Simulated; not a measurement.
## Bilayer BN: surface electronic structure

Wanted: the bands by layer, the work function or ionisation potential, and valence spectra of bilayer BN.

Method: DFT, PBEsol, plane-wave PAW, default files, scalar-relativistic.

### Step 1. The structure

The cell holds 4 atoms: 2 N and 2 B. Its edges and angles: a = 2.498 Å, b = 2.498 Å, c = 18.318 Å, α = 90.0°, β = 90.0°, γ = 120.0°. It derives from BN. How the cell was made: sheets cut from a layered crystal; 2 sheets; fields of 0 to 0.4 V/Å follow. Regions: L1, 2 atoms (1 B and 1 N); L2, 2 atoms (1 B and 1 N). Vacuum lies along c.

### Step 2. Relaxation

Levels and vacuum steps follow bond lengths, so the atoms are relaxed first. A dispersion term is on, which sets the spacing of the sheets.

Input file input.yaml:

```yaml
crystal:
  lattice:
    - [2.49824, 0.0, 0.0]
    - [-1.24912, 2.163539305, 0.0]
    - [0.0, 0.0, 18.31785]
  atoms:
    - { symbol: "N", position: [0.333333333, 0.666666667, 0.590563303] }
    - { symbol: B, position: [0.666666667, 0.333333333, 0.590563303] }
    - { symbol: "N", position: [0.666666667, 0.333333333, 0.409436697] }
    - { symbol: B, position: [0.333333333, 0.666666667, 0.409436697] }
kpoints:
  mp_grid: { grid: [12, 12, 1] }
scf:
  occupations: { method: fermi_dirac, width: 0.02 }
  n_extra_bands: 8
hamiltonian:
  xc: pbesol
  pseudopotentials: { kind: paw }
  dispersion: d3bj
output:
  forces: true
  write_potential: true
  volumetric_format: []
relax:
  f_tol: 0.03
  max_steps: 45
```

On the command line:

```sh
dft run input.yaml --threads 4 --pin off --max-ram 11264MiB --backend cpu --events-out ev --progress --plain --runs-dir out
```

Numbers of over 12 decimals in the logs are rounded to 6 here.

Output:

```text
scf.n_extra_bands = 8 over 8 filled bands (N_el = 16.0): the run solves 16 bands
Engine: dft, x86_64-unknown-linux-gnu
Pseudopotentials: kind: paw
Pseudopotential: N, paw, valence charge 5, recommended cutoff 420 eV (normal), N.paw
Pseudopotential: B, paw, valence charge 3, recommended cutoff 420 eV (normal), B.paw
Functional definition: PBEsol
  exchange = pbesol_x
  correlation = pbesol_c
Crystal: 4 atoms, lattice volume = 99.009 Å³
Basis set: ecut = 420 eV, 1903 PW (Γ), exchange–correlation on 36×36×250 points (8 copies of the dense FFT grid, shifted against one another)
Bands: 16, of which v1, the nominal top of the filled ones, is band 8 counted from 1 (7 counted from 0)
Symmetry: 12 space group operations
Space group: P-3m1 (ITA 164), of the structure as read, at distance tolerance 4.6e-5 Å
k-points: 19 of 144
Non-local potential: N, projectors of the file, l = 0: 2, l = 1: 2, l = 2: 1
Non-local potential: B, projectors of the file, l = 0: 2, l = 1: 2, l = 2: 1
PAW form: soft (Blöchl's): semilocal exchange-correlation on the pseudo side does not see the compensation charge
PAW frozen core: N, regenerated for the run's functional, and the local potential with it (the file was generated under x = pbe(κ = 0.804, μ = 0.219515), c = pbe(β = 0.066725))
PAW frozen core: B, regenerated for the run's functional, and the local potential with it (the file was generated under x = pbe(κ = 0.804, μ = 0.219515), c = pbe(β = 0.066725))
PAW one-centre angular grid: N, 110 points (default); XC on 64 Gauss nodes
PAW one-centre angular grid: B, 110 points (default); XC on 64 Gauss nodes
Initial density: superposition of atomic densities (neutral atoms: chi_scale 0, normalization atom), corrected by the library's trained network
Initial wavefunctions: pseudopotential atomic-orbital guess
Functional: x = pbesol(κ = 0.804, μ = 0.123457), c = pbesol(β = 0.046)
SCF iter   1: F=—  HF=-1067.825560 eV  |F-HF|=—  |Δ(HF+E_count)|=         —  Δρ=5.35e-3  dr2=2.34e-2  ethr=1.77e-3  ⟨swp⟩=6.3  Hψ=1839  notcnv=0
preconditioner: auto → none  [insulator: Δε(μ)=4.335 eV  Ē_g=16.657 eV  σ=0.020 eV  W_gap=1.00  n_scr=10 (ndim 8)  ℏωp=14.9 eV  f_vac=0.619  D(μ)=0.00/eV (n_scr^D=0)  ε∞_Penn≈1.8]
SCF iter   2: F=—  HF=-1067.821731 eV  |F-HF|=—  |Δ(HF+E_count)|=   3.83e-3  Δρ=1.86e-3  dr2=2.51e-3  ethr=1.46e-4  ⟨swp⟩=2.5  Hψ=701  notcnv=0  defer=47
SCF iter   3: F=—  HF=-1067.821322 eV  |F-HF|=—  |Δ(HF+E_count)|=   4.09e-4  Δρ=6.26e-4  dr2=1.82e-4  ethr=1.57e-5  ⟨swp⟩=2.1  Hψ=489  notcnv=0  defer=47
SCF iter   4: F=—  HF=-1067.821477 eV  |F-HF|=—  |Δ(HF+E_count)|=   1.55e-4  Δρ=1.11e-4  dr2=2.16e-5  ethr=1.14e-6  ⟨swp⟩=2.8  Hψ=479  notcnv=0  defer=47
iter 5 did not close the SCF: its close was put off for the readings that it lacked (scf_convergence_deferred on its scf_iter line)
SCF iter   5: F=-1067.821480 eV  HF=-1067.821478 eV  |F-HF|=1.40e-6  |Δ(HF+E_count)|=   1.62e-6  Δρ=3.21e-5  dr2=1.06e-6  ethr=1.35e-7  ⟨swp⟩=2.1  Hψ=427  notcnv=0  defer=47
SCF iter   6: F=-1067.821480 eV  HF=-1067.821480 eV  |F-HF|=4.37e-7  |Δ(HF+E_count)|=   1.44e-6  Δρ=9.66e-6  dr2=3.60e-8  ethr=6.65e-9  ⟨swp⟩=7.9  Hψ=1763  notcnv=0
SCF 1 converged in 6 iterations: F = -1067.821480 eV  dr2 = 3.60e-8
  greatest PAW one-centre occupation: 0.796 electrons in one spin orbital (limit 2), on the N atom at site 2 (counted from 0), in its partial waves of l = 0
relax step   1: F+E_penalty+E_count = -1067.82148008 eV  Δ(F+E_penalty+E_count) = +0.000e0 eV  max|allowed force component| = 4.611e-2 eV/Å  Δτ_max = 0.0000 Å  (6 SCF iters, dr2 threshold 2.25e-5 eV, accepted)
Initial density: handed on by an earlier stage of this run
Initial wavefunctions: those handed on with the density
iter 1 solved again at ethr=8.62e-4 eV; its pass at ethr=3.10e-3 eV (dr2=1.38e-1 eV) is discarded
SCF iter   1: F=—  HF=-1067.859232 eV  |F-HF|=—  |Δ(HF+E_count)|=         —  Δρ=1.13e-2  dr2=1.38e-1  ethr=8.62e-4  ⟨swp⟩=1.0  Hψ=1619  notcnv=0  defer=50
preconditioner: auto → none  [insulator: Δε(μ)=4.384 eV  Ē_g=16.882 eV  σ=0.020 eV  W_gap=1.00  n_scr=10 (ndim 8)  ℏωp=14.9 eV  f_vac=0.631  D(μ)=0.00/eV (n_scr^D=0)  ε∞_Penn≈1.8]
SCF iter   2: F=—  HF=-1067.829279 eV  |F-HF|=—  |Δ(HF+E_count)|=   3.00e-2  Δρ=3.67e-3  dr2=3.32e-2  ethr=8.60e-4  ⟨swp⟩=2.8  Hψ=501  notcnv=0  defer=50
SCF iter   3: F=—  HF=-1067.821179 eV  |F-HF|=—  |Δ(HF+E_count)|=   8.10e-3  Δρ=2.70e-3  dr2=3.40e-3  ethr=2.07e-4  ⟨swp⟩=3.1  Hψ=473  notcnv=0  defer=50
SCF iter   4: F=—  HF=-1067.820881 eV  |F-HF|=—  |Δ(HF+E_count)|=   2.97e-4  Δρ=4.90e-4  dr2=9.00e-5  ethr=2.12e-5  ⟨swp⟩=3.3  Hψ=494  notcnv=0  defer=52
SCF iter   5: F=—  HF=-1067.820878 eV  |F-HF|=—  |Δ(HF+E_count)|=   3.11e-6  Δρ=7.55e-5  dr2=4.40e-6  ethr=5.62e-7  ⟨swp⟩=2.4  Hψ=449  notcnv=0  defer=52
SCF iter   6: F=—  HF=-1067.820878 eV  |F-HF|=—  |Δ(HF+E_count)|=   7.75e-7  Δρ=1.54e-5  dr2=2.57e-7  ethr=2.75e-8  ⟨swp⟩=2.0  Hψ=385  notcnv=0  defer=52
SCF iter   7: F=-1067.820878 eV  HF=-1067.820878 eV  |F-HF|=3.24e-10  |Δ(HF+E_count)|=   1.43e-8  Δρ=2.58e-6  dr2=6.53e-9  ethr=6.25e-10  ⟨swp⟩=9.3  Hψ=1521  notcnv=0
SCF 2 converged in 7 iterations: F = -1067.820878 eV  dr2 = 6.53e-9
relax step   2: F+E_penalty+E_count = -1067.82087758 eV  Δ(F+E_penalty+E_count) = +6.025e-4 eV  max|allowed force component| = 1.805e-2 eV/Å  Δτ_max = 0.0657 Å  (7 SCF iters, rejected (line search))
iter 1 solved again at ethr=4.04e-4 eV; its pass at ethr=3.10e-3 eV (dr2=6.46e-2 eV) is discarded
SCF iter   1: F=—  HF=-1067.839824 eV  |F-HF|=—  |Δ(HF+E_count)|=         —  Δρ=7.59e-3  dr2=6.37e-2  ethr=4.04e-4  ⟨swp⟩=1.2  Hψ=1473  notcnv=0  defer=50
preconditioner: auto → none  [insulator: Δε(μ)=4.434 eV  Ē_g=16.795 eV  σ=0.020 eV  W_gap=1.00  n_scr=10 (ndim 8)  ℏωp=14.9 eV  f_vac=0.619  D(μ)=0.00/eV (n_scr^D=0)  ε∞_Penn≈1.8]
SCF iter   2: F=—  HF=-1067.825864 eV  |F-HF|=—  |Δ(HF+E_count)|=   1.40e-2  Δρ=2.44e-3  dr2=1.57e-2  ethr=3.98e-4  ⟨swp⟩=3.0  Hψ=523  notcnv=0  defer=50
SCF iter   3: F=—  HF=-1067.822050 eV  |F-HF|=—  |Δ(HF+E_count)|=   3.81e-3  Δρ=1.81e-3  dr2=1.55e-3  ethr=9.84e-5  ⟨swp⟩=3.1  Hψ=471  notcnv=0  defer=50
SCF iter   4: F=—  HF=-1067.821911 eV  |F-HF|=—  |Δ(HF+E_count)|=   1.39e-4  Δρ=3.23e-4  dr2=3.83e-5  ethr=9.66e-6  ⟨swp⟩=2.6  Hψ=407  notcnv=0  defer=50
SCF iter   5: F=—  HF=-1067.821911 eV  |F-HF|=—  |Δ(HF+E_count)|=   4.86e-7  Δρ=8.46e-5  dr2=5.42e-6  ethr=2.39e-7  ⟨swp⟩=2.5  Hψ=460  notcnv=0  defer=50
SCF iter   6: F=-1067.821909 eV  HF=-1067.821909 eV  |F-HF|=1.24e-8  |Δ(HF+E_count)|=   1.27e-6  Δρ=1.04e-5  dr2=9.28e-8  ethr=6.25e-10  ⟨swp⟩=8.1  Hψ=1775  notcnv=0
SCF 3 converged in 6 iterations: F = -1067.821909 eV  dr2 = 9.28e-8
relax step   3: F+E_penalty+E_count = -1067.82190947 eV  Δ(F+E_penalty+E_count) = -4.294e-4 eV  max|allowed force component| = 1.311e-2 eV/Å  Δτ_max = 0.0234 Å  (6 SCF iters, accepted)
NSCF: frozen V_eff on 19 k-points
the band table was solved once a step of the walk had ended and its energy, with any forces and stress, was formed, with the checks that follow a solve (2918 applications of the Hamiltonian). They found nothing against the state; the energy, forces and stress were not computed again (output.eigenvalues in the input reference)
WARN: The output density's exchange-correlation potential varies sharply where the density is thin. Do not read a vacuum level from v_tot or v_xc, or from such a field of the output density. On a cell that repeats whose density bears no net charge and no dipole along the vacuum's axis use v_es (v_loc + v_h of the components); under efield.dipole_correction with no amplitude use v_es + v_field, which holds any externa [...]
SCF converged after 6 iterations
Free energy (F): -1067.821909 eV
Harris-Foulkes:  -1067.821909 eV  (|F-HF|=1.24e-8)
Internal energy: -1067.821909 eV  (E = F + TS)
E sigma→0 (E₀):  -1067.821909 eV
Fermi energy:    0.122330 eV
--- Per-component energies (eV) ---
  E_band       = -147.163779
  E_kinetic    = 366.222055
  E_local      = -6717.159194  (includes V_loc(G=0)·N_el)
  E_nonlocal   = 116.147524
  E_hartree    = 3180.567660
  E_xc         = -182.543923
  E_vxc        = -227.455415  (∫ρ·V_xc dr)
  E_paw        = -397.945579  (= ΣΔE_a)
  E_vpaw       = -46.046797  (= ΣTr[D̂ρ^β])
  E_aug_tail   = 0.000191  (compensation charges beyond the density's cutoff)
  E_ewald      = 2567.083270
  E_disp       = -0.279534  (pairwise vdW)
  E_core_change = 0.085620  (= ΣΔE_core)
  E_smearing   = -0.000000  (= −TS)
  E_closure    = -0.000000  (closes the sum)
  Σ components = -1067.821909   (vs F -1067.821909, Δ=0.00e0)
--- Forces (eV/Å), atoms counted from 1 ---
  atom   1  N      0.00000000    -0.00000000    -0.01310555
  atom   2  B     -0.00000000     0.00000000     0.01083206
  atom   3  N      0.00000000     0.00000000     0.01310555
  atom   4  B     -0.00000000    -0.00000000    -0.01083206
  max |Σ_I F_I| component: 1.30e-16 eV/Å
--- Band table (eV; the first three rows and the last of 19) ---
  k-point 0: bands = [... 4 lower, -3.3673, -3.3673, -3.3460, -3.3460, 2.8294, 3.4251, 4.1335, 5.6244, ... 4 higher]
  k-point 1: bands = [... 4 lower, -3.9283, -3.9097, -3.6312, -3.6078, 3.0630, 3.6406, 4.3592, 5.8198, ... 4 higher]
  k-point 2: bands = [... 4 lower, -5.3438, -5.3255, -4.2728, -4.2444, 3.7256, 4.2679, 5.0182, 6.3020, ... 4 higher]
  k-point 18: bands = [... 4 lower, -9.2047, -9.2047, -2.0906, -2.0906, 2.6278, 2.6278, 9.1433, 11.1929, ... 4 higher]
--- Relaxed structure (3 steps of the walk, 2 accepted, 0 SCFs on fresh bases) ---
  F+E_penalty+E_count = -1067.82190947 eV   max|allowed force component| = 1.311e-2 eV/Å
  atoms:
    - { symbol: N, position: [0.333333, 0.666667, 0.589498] }
    - { symbol: B, position: [0.666667, 0.333333, 0.589288] }
    - { symbol: N, position: [0.666667, 0.333333, 0.410502] }
    - { symbol: B, position: [0.333333, 0.666667, 0.410712] }
```

Wall time 8.3 s (4 threads of Intel Xeon at 2.50GHz (Skylake/Cascade Lake), shared host); peak memory 0.39 GiB.

The steps of the relaxation:

```csv
step,energy less that of the first step (eV),largest force component (eV/Å)
1,0.0000,0.0461
2,0.0006,0.0180
3,-0.0004,0.0131
```

Relaxation step 2 was tried and not accepted.

The run keeps the 12 symmetry operations that it works with, so distortions that break them were not tested.

The atoms that moved most (Å):

```csv
atom,dx,dy,dz,length
B4,0.000,0.000,0.023,0.023
B2,0.000,0.000,-0.023,0.023
N1,0.000,0.000,-0.020,0.020
N3,0.000,0.000,0.020,0.020
```

Final coordinates:

```xyz
4
Lattice="2.4982 0.0000 0.0000 -1.2491 2.1635 0.0000 0.0000 0.0000 18.3178" Properties=species:S:1:pos:R:3
N     0.0000    1.4424   10.7983
B     1.2491    0.7212   10.7945
N     1.2491    0.7212    7.5195
B     0.0000    1.4424    7.5234
```

Numbers from this step:

```yaml
free_energy: -1067.8219 eV
fermi_energy: 0.1223 eV
symmetry_operations: 12
gap_on_the_k_mesh: 4.420 eV
ionisation_potential_upper_face: 5.951 eV
upper_vacuum_level_less_the_lowest_empty_level_kohn_sham_affinity: 1.531 eV
ionisation_potential_lower_face: 5.951 eV
```

From the first step to the last the energy fell by 0.000 eV, and the largest move was 0.023 Å (B4 and 1 other atom alike).

### Step 3. Layer-resolved bands, DOS and potential

This is the main run. States are solved along the surface zone's path and weighed by where they lie along the normal, since photoemission sees the top layers.

Input file input.yaml:

```yaml
crystal:
  lattice:
    - [2.4982400001, 0.0, 0.0]
    - [-1.2491200001, 2.1635393049, 0.0]
    - [0.0, 0.0, 18.31785]
  atoms:
    - { symbol: "N", position: [0.3333333333, 0.6666666667, 0.5894978273] }
    - { symbol: B, position: [0.6666666667, 0.3333333333, 0.5892876734] }
    - { symbol: "N", position: [0.6666666667, 0.3333333333, 0.4105021727] }
    - { symbol: B, position: [0.3333333333, 0.6666666667, 0.4107123266] }
kpoints:
  mp_grid: { grid: [12, 12, 1] }
scf:
  occupations: { method: fermi_dirac, width: 0.02 }
  n_extra_bands: 8
hamiltonian:
  xc: pbesol
  pseudopotentials: { kind: paw }
output:
  forces: true
  write_potential: true
  volumetric_format: []
  dos:
    projected: true
    de: 0.05
    e_range: [-30, 12]
    method: { smearing: { sigma: 0.12, scheme: gaussian } }
  eigenstates:
    kpoints:
      - [0.33333333, 0.33333333, 0.0]
      - [0.31666667, 0.31666667, 0.0]
      - [0.3, 0.3, 0.0]
      - [0.28333333, 0.28333333, 0.0]
      - [0.26666667, 0.26666667, 0.0]
      - [0.25, 0.25, 0.0]
      # [... 40 more points ...]
      - [0.36666667, 0.26666667, 0.0]
      - [0.35, 0.3, 0.0]
    e_range: [-8.0, 6.0]
    unfold:
      supercell_matrix: [[1, 0, 0], [0, 1, 0], [0, 0, 1]]
      layers: { axis: 3, edges: [0.1923, 0.455684, 0.544316, 0.545182, 0.807864] }
```

Output:

```text
[...]
Crystal: 4 atoms, lattice volume = 99.009 Å³
Basis set: ecut = 420 eV, 1903 PW (Γ), exchange–correlation on 36×36×250 points (8 copies of the dense FFT grid, shifted against one another)
Bands: 16, of which v1, the nominal top of the filled ones, is band 8 counted from 1 (7 counted from 0)
Symmetry: 12 space group operations
[...]
k-points: 19 of 144
[...]
SCF iter   1: F=—  HF=-1067.546342 eV  |F-HF|=—  |Δ(HF+E_count)|=         —  Δρ=5.29e-3  dr2=2.28e-2  ethr=1.77e-3  ⟨swp⟩=6.3  Hψ=1838  notcnv=0
[...]
SCF iter   8: F=-1067.542376 eV  HF=-1067.542376 eV  |F-HF|=4.72e-10  |Δ(HF+E_count)|=   9.57e-9  Δρ=3.73e-7  dr2=5.37e-10  ethr=2.41e-12  ⟨swp⟩=8.4  Hψ=1809  notcnv=0
SCF 1 converged in 8 iterations: F = -1067.542376 eV  dr2 = 5.37e-10
[...]
NSCF: frozen V_eff on 48 k-points
[...]
SCF converged after 8 iterations
an eigenvalue changed by more than its tolerance at an iteration that met the thresholds in force, so the SCF went on 2 times, its first undamped step at iteration 7: the last check found none over its tolerance
Free energy (F): -1067.542376 eV
[...]
Internal energy: -1067.542376 eV  (E = F + TS)
E sigma→0 (E₀):  -1067.542376 eV
Fermi energy:    0.122405 eV
[...]
--- Forces (eV/Å), atoms counted from 1 ---
  atom   1  N      0.00000000    -0.00000000     0.00665380
  atom   2  B      0.00000000     0.00000000     0.03601826
  atom   3  N      0.00000000     0.00000000    -0.00665380
  atom   4  B      0.00000000    -0.00000000    -0.03601826
  max |Σ_I F_I| component: 8.33e-17 eV/Å
--- Band table (eV; the first three rows and the last of 19) ---
  k-point 0: bands = [... 4 lower, -3.3672, -3.3672, -3.3459, -3.3459, 2.8294, 3.4252, 4.1335, 5.6245, ... 4 higher]
  k-point 1: bands = [... 4 lower, -3.9282, -3.9096, -3.6311, -3.6076, 3.0630, 3.6406, 4.3592, 5.8199, ... 4 higher]
  k-point 2: bands = [... 4 lower, -5.3436, -5.3254, -4.2727, -4.2443, 3.7256, 4.2679, 5.0182, 6.3021, ... 4 higher]
  k-point 18: bands = [... 4 lower, -9.2046, -9.2046, -2.0905, -2.0905, 2.6279, 2.6279, 9.1433, 11.1929, ... 4 higher]
```

Elapsed: 7.3 s, on 4 threads; peak memory 0.37 GiB.

Numbers from this step:

```yaml
free_energy: -1067.5424 eV
fermi_energy: 0.1224 eV
zero_of_energy: valence-band maximum
share_of_occupied_states_in_no_projected_shell: 0.0056 of the occupied states in the window
ionisation_potential_upper_face: 5.913 eV
ionisation_potential_lower_face: 5.913 eV
gap_on_the_path: 4.382 eV
```

A(k,E), total over k along the path and E. Zero: valence-band maximum.

Ten even steps from '_' (0.00 eV⁻¹) to '@' (4.16 eV⁻¹), each cell a mean:
```
__________--++::..__--++++++--__..::--++____________________
________::--..--::::..________::::----::::__________________
______..--____::--::--::::::--::--::____::..________________
____..==..______::------::------::______..--..______________
..::==..__________..----------..__________::::--------::::..
++--..________________......________________::::::------==++
____________________________________________________________
____________________________________________________________
____________________________________________________________
____________________________________________________________
____________________________________________________________
____________________________________________________________
--..__________________________________________________..::--
--==--________________________________________..::::--====--
____::::..____________--++--..____________..--------::..____
______::::________..##@@##@@%%--________::::::....__________
________::::____::**++..____==++++..__::::::________________
________..::::--====__________==::++++::::__________________
__________..==**==..__________..==--==##--..________________
__________::++==++::__________::++----..--++++++--__________
________..==::++::..::::::::::....++..________..::==________
______..==__--....::..______..::::..::____________..==______
```
Columns: k along the path (Å⁻¹) from 0 to 3.97; rows upwards: E (eV) from -5.49 to 7.91.

A(k,E), top over k along the path and E. Zero: valence-band maximum.

Values in eV⁻¹, 12 rows by 16 columns, each cell a mean:
```
0.01 0.01 0.32 0.62 0.18 0.15 0.28 0.23 0.08 0.43 0.59 0.04 0.01 0.01 0.01 0.01
0.02 0.19 0.36 0.07 0.47 0.31 0.15 0.22 0.46 0.27 0.18 0.32 0.04 0.03 0.03 0.02
0.52 0.48 0.03 0.01 0.07 0.37 0.53 0.47 0.19 0.02 0.02 0.31 0.41 0.42 0.49 0.50
0.15 0.03 0.01 0.01 0.01 0.03 0.05 0.04 0.02 0.01 0.01 0.03 0.23 0.24 0.18 0.18
0.02 0.01 0.01 0.01 0.01 0.01 0.01 0.01 0.01 0.01 0.01 0.01 0.02 0.02 0.02 0.02
0.02 0.01 0.01 0.01 0.01 0.01 0.01 0.01 0.01 0.01 0.01 0.01 0.01 0.01 0.01 0.02
0.19 0.04 0.01 0.01 0.01 0.02 0.03 0.02 0.01 0.01 0.01 0.01 0.03 0.03 0.07 0.20
0.53 0.47 0.06 0.01 0.02 0.07 0.23 0.13 0.04 0.02 0.02 0.15 0.40 0.51 0.62 0.52
0.02 0.22 0.39 0.06 0.16 1.10 1.37 1.36 0.57 0.07 0.19 0.45 0.32 0.21 0.05 0.02
0.01 0.02 0.27 0.48 0.92 0.49 0.07 0.18 0.81 0.90 0.62 0.18 0.05 0.03 0.01 0.01
0.00 0.01 0.12 0.97 0.89 0.23 0.07 0.12 0.58 0.69 0.72 0.73 0.70 0.27 0.01 0.00
0.00 0.02 0.62 0.55 0.40 0.35 0.33 0.35 0.35 0.58 0.06 0.06 0.10 0.53 0.21 0.00
```
Columns: k along the path (Å⁻¹) from 0 to 3.97; rows upwards: E (eV) from -5.49 to 7.91.

A(k,E), middle over k along the path and E. Zero: valence-band maximum.

Ten even steps from '0' (0.001 eV⁻¹) to '9' (0.355 eV⁻¹), each cell a mean:
```
000006621047885113491000000000
000045231210100122454000000000
000350033122222123005200000000
002710003311111340002620000000
258200000244344200000454455532
972000000001210000000067777789
000000000000000000000001111000
000000000000000000000000000000
000000000000000000000000000000
000000000000000000000000000000
000000000000000000000000000000
000000000000000000000000000000
320000000000000000000000000124
353000000000000000000001223553
014310000000000000000134554100
000420000011011000002342100000
000142000000000000023400000000
000023210000000001234000000000
000003332000000012251000000000
000000433200000233500000000000
000001154123233236100000000000
000010103631012641100000001000
```
Columns: k along the path (Å⁻¹) from 0 to 3.97; rows upwards: E (eV) from -5.49 to 7.91.

(Part 1 of 4 ends here.)

[Logs are printed without paths, hosts, clocks, repeated set-up lines and the standing remarks that a program may print on its own settings, such as how far it seeks lower states.]

[Hosts, paths, dates, database ids (printed as entryN), source tags and the programs' standing remarks are cut or masked in the printed files.]

[Maps of the electrostatic potential energy from the program leave out the sawtooth potential of an applied field or a dipole correction, so their vacuum need not be flat; work functions include it.]
